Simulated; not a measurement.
**Lu2CCl2 (layers cut from the bulk crystal): G0W0 under other settings**

Aim: change settings of a G0W0 run on Lu2CCl2 (layers cut from the bulk crystal) and see what moves.

Calculated with an electronic-structure code; G0W0 on PBEsol, plane waves, PAW.

In doubt: one-shot GW on d or f shells is unsure, so the values of those runs are not to be relied on; GW ran without a cut-off Coulomb interaction for the vacuum (step 4), so the values of those runs are not to be relied on.

## (1) The starting structure

The cell holds 5 atoms: 2 Cl, 2 Lu and 1 C. Cell: a = 3.531 Å, b = 3.531 Å, c = 35.200 Å, α = 90.0°, β = 90.0°, γ = 120.0°. It derives from Lu2CCl2. Vacuum lies along c.

The structure was relaxed with PBEsol-D3(BJ). The runs that relaxed it are not among those shown. Spin-orbit coupling is left out unless a step names it. The default PAW set here is soft_2. Its files were made with PBE. The Coulomb interaction is cut off across the vacuum.

## (2) The base run: 3×3×1 mesh, 210 empty bands, screening to 39 eV

Now the one-shot GW correction: screening in the RPA, then the self-energy of the levels asked for.

Input file input.yaml:

```yaml
crystal:
  lattice:
    - [3.5308224587, 0.0, 0.0]
    - [-1.7654112294, 3.0577819455, 0.0]
    - [0.0, 0.0, 35.2]
  atoms:
    - { symbol: Cl, position: [0.2762067727, 0.7237932273, 0.4147911811] }
    - { symbol: Lu, position: [0.9428734393, 0.0571265607, 0.4635571155] }
    - { symbol: C, position: [0.609540106, 0.390459894, 0.5] }
    - { symbol: Lu, position: [0.2762067727, 0.7237932273, 0.5364428845] }
    - { symbol: Cl, position: [0.9428734393, 0.0571265607, 0.5852088189] }
  periodic: [true, true, false]
kpoints:
  mp_grid: { grid: [3, 3, 1] }
hamiltonian:
  xc: pbesol
scf:
  occupations: { method: fixed }
gw:
  n_empty_bands: 210
  ecut_chi: 39.0
  qp_bands: [v2, c2]
  qp_kpoints: band_edges
  screening: { model: contour_deformation }
```

Command:

```console
dft run input.yaml --threads 4 --pin off --max-ram 17510MiB --backend cpu --events-out ev --progress --plain --runs-dir out
```

Numbers of over 12 decimals in the logs are rounded to 6 here.

What it wrote:

```text
Engine: dft, aarch64-unknown-linux-gnu
Pseudopotentials: kind: paw
Pseudopotential: Cl, paw, valence charge 7, recommended cutoff 420 eV (normal), Cl.paw
Pseudopotential: Lu, paw, valence charge 25, recommended cutoff 420 eV (normal), Lu.paw
Pseudopotential: C, paw, valence charge 4, recommended cutoff 420 eV (normal), C.paw
Functional definition: PBEsol
  exchange = pbesol_x
  correlation = pbesol_c
Crystal: 5 atoms, lattice volume = 380.036 Å³
Basis set: ecut = 420 eV, 7383 PW (Γ)
Bands: 41, of which v1, the nominal top of the filled ones, is band 34 counted from 1 (33 counted from 0)
Symmetry: 12 space group operations
Space group: P-3m1 (ITA 164), of the structure as read, at distance tolerance 7.2e-5 Å
k-points: 3 of 9
Non-local potential: Cl, projectors of the file, l = 0: 2, l = 1: 2, l = 2: 2
Non-local potential: Lu, projectors of the file, l = 0: 3, l = 1: 2, l = 2: 2, l = 3: 3
Non-local potential: C, projectors of the file, l = 0: 2, l = 1: 2, l = 2: 1
PAW form: soft (Blöchl's): semilocal exchange-correlation on the pseudo side does not see the compensation charge
PAW frozen core: Cl, regenerated for the run's functional, and the local potential with it (the file was generated under x = pbe(κ = 0.804, μ = 0.219515), c = pbe(β = 0.066725))
PAW frozen core: Lu, regenerated for the run's functional, and the local potential with it (the file was generated under x = pbe(κ = 0.804, μ = 0.219515), c = pbe(β = 0.066725))
PAW frozen core: C, regenerated for the run's functional, and the local potential with it (the file was generated under x = pbe(κ = 0.804, μ = 0.219515), c = pbe(β = 0.066725))
PAW one-centre angular grid: Cl, 110 points (default); XC on 64 Gauss nodes
PAW one-centre angular grid: Lu, 590 points (default); XC on 64 Gauss nodes
PAW one-centre angular grid: C, 110 points (default); XC on 64 Gauss nodes
Initial density: superposition of atomic densities (neutral atoms: chi_scale 0, normalization atom), corrected by the library's trained network
Initial wavefunctions: pseudopotential atomic-orbital guess
Functional: x = pbesol(κ = 0.804, μ = 0.123457), c = pbesol(β = 0.046)
SCF iter   1: F=—  HF=-31598.898396 eV  |F-HF|=—  |Δ(HF+E_count)|=         —  Δρ=1.94e-3  dr2=2.39e-2  ethr=1.77e-3  ⟨swp⟩=7.7  Hψ=679  notcnv=0  defer=12
preconditioner: auto → Resta (q_TF=auto, 2.048 Å⁻¹)  ε∞=2.3  [insulator: Δε(μ)=1.129 eV  Ē_g=13.147 eV  n_scr=22 (ndim 8)  ℏωp=15.2 eV  f_vac=0.743  ε∞_Penn≈2.3  vacuum switching on, ρ_ref=1.3e-2 e/Å³]
SCF iter   2: F=—  HF=-31598.895122 eV  |F-HF|=—  |Δ(HF+E_count)|=   3.27e-3  Δρ=8.46e-4  dr2=1.93e-3  ethr=3.52e-5  ⟨swp⟩=3.7  Hψ=332  notcnv=0  defer=14
[...]
SCF 1 converged in 8 iterations: F = -31598.895226 eV  dr2 = 1.38e-8
[...]
NSCF: frozen V_eff on 3 k-points
G₀W₀ screening: q 1/3
[... further progress lines ...]
NSCF: frozen V_eff on 1 k-points
SCF converged after 8 iterations
Free energy (F): -31598.895226 eV
Harris-Foulkes:  -31598.895226 eV  (|F-HF|=1.80e-8)
Internal energy: -31598.895226 eV  (E = F + TS)
E sigma→0 (E₀):  -31598.895226 eV
Fermi energy:    -5.587823 eV
--- Per-component energies (eV) ---
  E_band       = -1130.848567
  E_kinetic    = 1256.607918
  E_local      = -274363.893259  (includes V_loc(G=0)·N_el)
  E_nonlocal   = 1246.456263
  E_hartree    = 135427.892286
  E_xc         = -697.044735
  E_vxc        = -822.954413  (∫ρ·V_xc dr)
  E_paw        = -15889.233096  (= ΣΔE_a)
  E_vpaw       = 697.138453  (= ΣTr[D̂ρ^β])
  E_aug_tail   = 0.000247  (compensation charges beyond the density's cutoff)
  E_ewald      = 121417.756850
  E_core_change = 2.562300  (= ΣΔE_core)
  E_smearing   = -0.000000  (= −TS)
  E_closure    = 0.000000  (closes the sum)
  Σ components = -31598.895226   (vs F -31598.895226, Δ=0.00e0)
--- Band table (eV) ---
  k-point 0: bands = [... 30 lower, -8.1985, -6.7742, -5.5878, -5.5878, -2.4108, -2.4108, -2.2325, -1.4673 (-1.4673°), ... 3 higher]
  k-point 1: bands = [... 30 lower, -8.5114, -7.0373, -6.4567, -5.7440, -4.4520, -1.3261, -0.9356, -0.3632, ... 3 higher]
  k-point 2: bands = [... 30 lower, -8.8791, -7.0995, -7.0995, -6.0969, -2.0507, -1.6086, -1.6086, -0.1209, ... 3 higher]
  ° read free of the cell's end (the report's vacuum.weakly_bound_levels)
--- G₀W₀: contour deformation, 7 samples at zero and on the imaginary axis and 1 off it, 9 q-points, 210 empty bands' worth ---
  eigenvalues of the whole cell's RPA ε∞ on this k-mesh (on a slab, of 1 + 4πα/V) = 1.1930, 6.6261, 6.6261; static W/v taken at q = 0 is 0.335321
  bands read: the sum over 244 bands ends inside a degenerate multiplet in 1 slot, whose members it reads at an even weight; the widest, k=0: bands 244 to 245 (counted from 1) at 1/2 each
  gw.qp_kpoints: band_edges: 3 of 3 stored k-points solved, in 1 pass; an edge of the gap read off the rows below is read off those points alone
    ik  band        ε_KS         Σx   Σc(E_QP)       V_xc       Z   E_QP_lin       E_QP  E_QP is
     0    33     -5.5878   -20.8438     2.7878   -18.0639  0.6790    -5.5799    -5.5799  root
     0    34     -5.5878   -20.8438     2.7878   -18.0639  0.6790    -5.5799    -5.5799  root
     0    35     -2.4108    -9.1284    -4.7188   -14.6114  0.7225    -1.5634    -1.6466  root
     0    36     -2.4108    -9.1284    -4.7188   -14.6114  0.7225    -1.5634    -1.6466  root
     1    33     -6.4567   -18.8341     2.7289   -16.1187  0.6693    -6.4433    -6.4432  root
     1    34     -5.7440   -20.1261     2.8662   -17.2987  0.6754    -5.7053    -5.7051  root
     1    35     -4.4520    -8.9492    -3.9413   -13.4056  0.6980    -3.9153    -3.9369  root
     1    36     -1.3261    -8.7897    -4.4328   -13.8725  0.7061    -0.6335    -0.6761  root
     2    33     -7.0995   -18.7280     3.0271   -15.6988  0.6651    -7.1015    -7.1015  root
     2    34     -6.0969   -18.5089     2.7227   -15.8703  0.6716    -6.0134    -6.0129  root
     2    35     -2.0507    -9.5286    -4.4557   -14.6398  0.6957    -1.3522    -1.3952  root
     2    36     -1.6086   -10.0271    -4.5044   -15.2529  0.6923    -0.8354    -0.8872  root
```

Run time: 16 s. Hardware: 4 threads of Arm Neoverse V2, shared host; peak memory 1.2 GiB; 61 s of CPU time.

Numbers from this step:

```
bands summed                                 : 244
plane waves in the screening matrix          : 197
q-points in the mesh                         : 9
G0W0 gap on the mesh                         : 1.643 eV
k of the valence top                         : 0, 0, 0
k of the conduction bottom                   : 0, 0.3333, 0
starting gap on the mesh                     : 1.136 eV
Z at the valence top                         : 0.6790
Z at the conduction bottom                   : 0.6980
least direct G0W0 gap on the computed points : 1.768 eV
```

The gap on the mesh goes from 1.14 eV to 1.64 eV, a correction of +0.51 eV. Between the two edge states, bare exchange in place of the xc potential would open the gap by 7.24 eV, and correlation takes back 6.73 eV.

## (3) Variant: taller cell

The cell differs from the one that the last finished run ended in (c 35.200 → 47.200 Å).

Input file input.yaml:

```yaml
crystal:
  lattice:
    - [3.5308224587, 0.0, 0.0]
    - [-1.7654112294, 3.0577819455, 0.0]
    - [0.0, 0.0, 47.2]
  atoms:
    - { symbol: Cl, position: [0.2762067727, 0.7237932273, 0.4364544402] }
    - { symbol: Lu, position: [0.9428734393, 0.0571265607, 0.4728222556] }
    - { symbol: C, position: [0.609540106, 0.390459894, 0.5] }
    - { symbol: Lu, position: [0.2762067727, 0.7237932273, 0.5271777444] }
    - { symbol: Cl, position: [0.9428734393, 0.0571265607, 0.5635455598] }
  periodic: [true, true, false]
kpoints:
  mp_grid: { grid: [3, 3, 1] }
hamiltonian:
  xc: pbesol
scf:
  occupations: { method: fixed }
gw:
  n_empty_bands: 281
  ecut_chi: 39.0
  qp_bands: [v2, c2]
  qp_kpoints: band_edges
  screening: { model: contour_deformation }
```

What it wrote:

```text
[...]
Crystal: 5 atoms, lattice volume = 509.594 Å³
Basis set: ecut = 420 eV, 9871 PW (Γ)
Bands: 41, of which v1, the nominal top of the filled ones, is band 34 counted from 1 (33 counted from 0)
Symmetry: 12 space group operations
[...]
k-points: 3 of 9
[...]
SCF iter   1: F=—  HF=-31598.898860 eV  |F-HF|=—  |Δ(HF+E_count)|=         —  Δρ=1.68e-3  dr2=2.40e-2  ethr=1.77e-3  ⟨swp⟩=7.7  Hψ=659  notcnv=0  defer=12
[...]
SCF iter   8: F=-31598.895172 eV  HF=-31598.895172 eV  |F-HF|=1.26e-8  |Δ(HF+E_count)|=   1.67e-7  Δρ=1.61e-6  dr2=6.82e-9  ethr=1.47e-10  ⟨swp⟩=23.7  Hψ=873  notcnv=0
SCF 1 converged in 8 iterations: F = -31598.895172 eV  dr2 = 6.82e-9
[...]
NSCF: frozen V_eff on 3 k-points
G₀W₀ screening: q 1/3
[... further progress lines ...]
[...]
SCF converged after 8 iterations
Free energy (F): -31598.895172 eV
[...]
Internal energy: -31598.895172 eV  (E = F + TS)
E sigma→0 (E₀):  -31598.895172 eV
Fermi energy:    -5.587904 eV
[...]
--- Band table (eV) ---
  k-point 0: bands = [... 30 lower, -8.1986, -6.7743, -5.5879, -5.5879, -2.4109, -2.4109, -2.2326, -1.4674 (-1.4674°), ... 3 higher]
  k-point 1: bands = [... 30 lower, -8.5115, -7.0374, -6.4568, -5.7441, -4.4522, -1.3262, -0.9357, -0.3633, ... 3 higher]
  k-point 2: bands = [... 30 lower, -8.8792, -7.0996, -7.0996, -6.0971, -2.0508, -1.6087, -1.6087, -0.1210, ... 3 higher]
  ° read free of the cell's end (the report's vacuum.weakly_bound_levels)
[...]
0    33     -5.5879   -20.8437     2.7859   -18.0638  0.6790    -5.5818    -5.5818  root
     0    34     -5.5879   -20.8437     2.7859   -18.0638  0.6790    -5.5818    -5.5818  root
     0    35     -2.4109    -9.1284    -4.7218   -14.6114  0.7227    -1.5671    -1.6497  root
     0    36     -2.4109    -9.1284    -4.7218   -14.6114  0.7227    -1.5671    -1.6497  root
     1    33     -6.4568   -18.8343     2.7279   -16.1188  0.6693    -6.4444    -6.4444  root
     1    34     -5.7441   -20.1262     2.8646   -17.2988  0.6755    -5.7070    -5.7069  root
     1    35     -4.4522    -8.9492    -3.9438   -13.4056  0.6980    -3.9182    -3.9395  root
     1    36     -1.3262    -8.7897    -4.4347   -13.8725  0.7055    -0.6361    -0.6781  root
     2    33     -7.0996   -18.7281     3.0256   -15.6989  0.6651    -7.1031    -7.1031  root
     2    34     -6.0971   -18.5090     2.7215   -15.8703  0.6717    -6.0147    -6.0142  root
     2    35     -2.0508    -9.5286    -4.4576   -14.6398  0.6958    -1.3545    -1.3972  root
     2    36     -1.6087   -10.0272    -4.5069   -15.2529  0.6923    -0.8386    -0.8899  root
```

Elapsed: 24 s, on 4 threads; peak memory 1.7 GiB.

The G0W0 gap on the mesh is 1.642 eV.

Against the base:

```
        setting  base  variant
    empty bands   210      281
cell height (Å)  35.2     47.2
```

```
                                    quantity  variant   base
                    starting gap on the mesh    1.136  1.136
                        G0W0 gap on the mesh    1.642  1.643
least direct G0W0 gap on the computed points    1.767  1.768
                        Z at the valence top    0.679  0.679
                  Z at the conduction bottom    0.698  0.698
```

## (4) Variant: repeated sheets, Coulomb interaction not cut

The cell differs from the one that the last finished run ended in (c 47.200 → 30.000 Å).

Input file input.yaml:

```yaml
crystal:
  lattice:
    - [3.5308224587, 0.0, 0.0]
    - [-1.7654112294, 3.0577819455, 0.0]
    - [0.0, 0.0, 30.0]
  atoms:
    - { symbol: Cl, position: [0.2762067727, 0.7237932273, 0.4000216525] }
    - { symbol: Lu, position: [0.9428734393, 0.0571265607, 0.4572403489] }
    - { symbol: C, position: [0.609540106, 0.390459894, 0.5] }
    - { symbol: Lu, position: [0.2762067727, 0.7237932273, 0.5427596511] }
    - { symbol: Cl, position: [0.9428734393, 0.0571265607, 0.5999783475] }
  periodic: [true, true, true]
kpoints:
  mp_grid: { grid: [3, 3, 1] }
hamiltonian:
  xc: pbesol
scf:
  occupations: { method: fixed }
gw:
  n_empty_bands: 179
  ecut_chi: 39.0
  qp_bands: [v2, c2]
  qp_kpoints: band_edges
  screening: { model: contour_deformation }
```

What it wrote:

```text
[...]
Crystal: 5 atoms, lattice volume = 323.895 Å³
Basis set: ecut = 420 eV, 6299 PW (Γ)
Bands: 41, of which v1, the nominal top of the filled ones, is band 34 counted from 1 (33 counted from 0)
Symmetry: 12 space group operations
[...]
k-points: 3 of 9
[...]
SCF iter   1: F=—  HF=-31598.898785 eV  |F-HF|=—  |Δ(HF+E_count)|=         —  Δρ=2.14e-3  dr2=2.53e-2  ethr=1.77e-3  ⟨swp⟩=6.0  Hψ=542  notcnv=0  defer=14
[...]
SCF iter   8: F=-31598.895224 eV  HF=-31598.895224 eV  |F-HF|=1.57e-8  |Δ(HF+E_count)|=   2.36e-7  Δρ=2.06e-6  dr2=1.08e-8  ethr=1.47e-10  ⟨swp⟩=16.7  Hψ=821  notcnv=0
SCF 1 converged in 8 iterations: F = -31598.895224 eV  dr2 = 1.08e-8
[...]
G₀W₀ screening: q 1/3
[... further progress lines ...]
[...]
SCF converged after 8 iterations
Free energy (F): -31598.895224 eV
[...]
Internal energy: -31598.895224 eV  (E = F + TS)
E sigma→0 (E₀):  -31598.895224 eV
Fermi energy:    -0.793007 eV
[...]
--- Band table (eV) ---
  k-point 0: bands = [... 30 lower, -3.4038, -1.9794, -0.7930, -0.7930, 2.3840, 2.3840, 2.5623, 3.3274, ... 3 higher]
  k-point 1: bands = [... 30 lower, -3.7167, -2.2425, -1.6619, -0.9492, 0.3427, 3.4687, 3.8592, 4.4316, ... 3 higher]
  k-point 2: bands = [... 30 lower, -4.0843, -2.3047, -2.3047, -1.3021, 2.7441, 3.1862, 3.1862, 4.6739, ... 3 higher]
[...]
0    33     -0.7930   -20.9098     2.8696   -18.0638  0.6828    -0.7695    -0.7695  root
     0    34     -0.7930   -20.9098     2.8696   -18.0638  0.6828    -0.7695    -0.7695  root
     0    35      2.3840    -9.1092    -4.7066   -14.6114  0.7276     3.2669     3.1797  root
     0    36      2.3840    -9.1092    -4.7066   -14.6114  0.7276     3.2669     3.1797  root
     1    33     -1.6619   -18.9061     2.8109   -16.1188  0.6729    -1.6383    -1.6383  root
     1    34     -0.9492   -20.1675     2.9418   -17.2988  0.6792    -0.8765    -0.8761  root
     1    35      0.3427    -8.8935    -3.9498   -13.4056  0.7020     0.9292     0.9049  root
     1    36      3.4687    -8.7642    -4.4295   -13.8724  0.7097     4.1910     4.1475  root
     2    33     -2.3047   -18.7689     3.1000   -15.6988  0.6688    -2.2747    -2.2747  root
     2    34     -1.3021   -18.5631     2.8004   -15.8702  0.6753    -1.1954    -1.1947  root
     2    35      2.7441    -9.4770    -4.4633   -14.6398  0.6994     3.4903     3.4436  root
     2    36      3.1862   -10.0061    -4.4922   -15.2529  0.6962     3.9934     3.9408  root
```

Wall time 9.3 s (4 threads); peak memory 0.94 GiB; 34 s of CPU time.

Against the base:

```
        setting               base  variant
    empty bands                210      179
cell height (Å)               35.2     30.0
Coulomb cut-off  across the vacuum     none
```

```
                                    quantity  variant   base
                    starting gap on the mesh    1.136  1.136
                        G0W0 gap on the mesh    1.674  1.643
least direct G0W0 gap on the computed points    1.781  1.768
                        Z at the valence top    0.683  0.679
                  Z at the conduction bottom    0.702  0.698
```

## (5) Summary of results

```json
{"base": "1.64 eV, 16 s", "taller cell": "1.64 eV, 24 s", "repeated sheets, Coulomb interaction not cut": "1.67 eV, 9.3 s"}
```

Taller cell: the gap moves by −0.001 eV. The variant differs from the base in empty bands and cell height together, so the change can't be laid to one of them. Repeated sheets, Coulomb interaction not cut: the gap moves by +0.03 eV; such settings are too crude to quote. The variant differs from the base in empty bands, cell height and Coulomb cut-off together, so the change can't be laid to one of them. All runs here use a coarse mesh and modest cutoffs; they test settings and are not final values. Mesh or cutoff lie under what a gap needs, so these runs test behaviour and cost; their gaps are not to be quoted. The mesh in the plane is coarse for a sheet; gap and any exciton binding can still move on denser ones. The many-body steps are scalar-relativistic: spin-orbit coupling is not in them.

[Paths, hosts, dates, memory and timing lines, banners, echoed tables and standing remarks are left out of the program output.]

[Logs are printed without paths, hosts, clocks, repeated set-up lines and the standing remarks that a program may print on its own settings, such as how far it seeks lower states.]

[Runs of the session that timed out or met a known fault of the program may be left out.]

[Cells called generated may have been cut or substituted from an entry of the Crystallography Open Database or the Materials Project.]

[Hosts, paths, dates, database ids (printed as entryN), source tags and the programs' standing remarks are cut or masked in the printed files.]
